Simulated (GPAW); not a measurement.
Records of electronic-structure calculations.

```
KZnF3: optical spectrum from first principles
1.0
     4.05000    0.00000    0.00000
     0.00000    4.05000    0.00000
     0.00000    0.00000    4.05000
Zn K F
1 1 3
Direct
  0.50000 0.50000 0.50000
  0.00000 0.00000 0.00000
  0.50000 0.00000 0.50000
  0.00000 0.50000 0.50000
  0.50000 0.50000 0.00000
# method: DFT, PBE, plane-wave PAW (GPAW data sets), scalar-relativistic, RPA, optical limit (and 1 further level or step)
# program: GPAW 26.7.0
# settings of one run: response mesh 8×8×8, line width 0.15 eV, local field cutoff 50 eV, cutoff 500 eV, RPA kernel
# cost: 2 runs, 6.2 min in all on 1 thread of Arm Neoverse N1, shared host (the runs of this entry)
# notes: In this version of GPAW the matrix elements of the optical limit are incomplete, which can lower ε − 1 by up to a tenth where first-row anions or d states rule, and shift it by more in d metals. Excitons and phonon-assisted transitions are missing; PBE gaps are as a rule too small, which pulls the onset down and ε∞ up. Distinct maxima of Im ε, read by a parabola through the highest points, lie at 6.96 eV (1.2), 7.46 eV (1.7), 11.09 eV (1.7) and 13.04 eV (1.8).
# electronic dielectric constant ε∞, mean over x, y and z (by symmetry where fewer were run) (RPA): 2.28
# main peak of Im epsilon, first axis: 13.0 eV
```

[Machine, clock and banner lines and Python warnings are left out of the logs.]

[Logs are printed without paths, hosts, clocks, repeated set-up lines and the standing remarks that a program may print on its own settings, such as how far it seeks lower states.]

[Hosts, paths, dates, database ids (printed as entryN), source tags and the programs' standing remarks are cut or masked in the printed files.]
